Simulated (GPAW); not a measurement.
Planning a run of GPAW 26.7.0 on LiCl (Fm-3m). The input:

```python
import json
import numpy as np
from gpaw.mpi import world
from gpaw.response.g0w0 import G0W0

gw = G0W0('full.gpw',
    filename='gw',
    kpts=[0],
    bands=(2, 6),
    ecut=75,
    nbands=49,
    integrate_gamma='WS',
    ppa=True,
    xc='rALDA',
    fxc_mode='GWG')
gw.calculate()
res = {mode: {k: v for k, v in r.items() if k != 'sigma_eskwn'}
       for mode, r in gw.all_results.items()}

if world.rank == 0:
    with open('result.json', 'w') as f:
        json.dump(res, f, default=lambda x: x.tolist())
```

The database entry behind the starting cell differs from later determinations by our own check (0.1 to 0.3 % short, probably kX units), so it need not match the best structure at ambient conditions.

```sh
mpirun -n 4 gpaw python run.py
```

The stored states that it reads are on a 6×6×6 mesh. It takes space group Fm-3m (No. 225, cubic). Conventional cell: a = 5.130 Å, b = 5.130 Å, c = 5.130 Å, α = 90.00°, β = 90.00°, γ = 90.00°. Li has 6 Cl at 2.56 Å nearest. Cl has 6 Li at 2.56 Å nearest. Farther neighbours and most contacts between anions are not listed.

How long will it take on 4 MPI ranks of Arm Neoverse V1, shared host, and how much memory?

It took 46 s; on shared hardware allow 23 s to 92 s. Peak host memory was 1.3 GiB.

The screening grows as filled bands × empty bands × pairs of k points, times the square of the screening basis for the matrix.

[Paths, hosts, dates, memory and timing lines, banners, echoed tables and standing remarks are left out of the program output.]

[Logs are printed without paths, hosts, clocks, repeated set-up lines and the standing remarks that a program may print on its own settings, such as how far it seeks lower states.]

[Runs of the session that timed out or met a known fault of the program may be left out.]

[Hosts, paths, dates, database ids (printed as entryN), source tags and the programs' standing remarks are cut or masked in the printed files.]
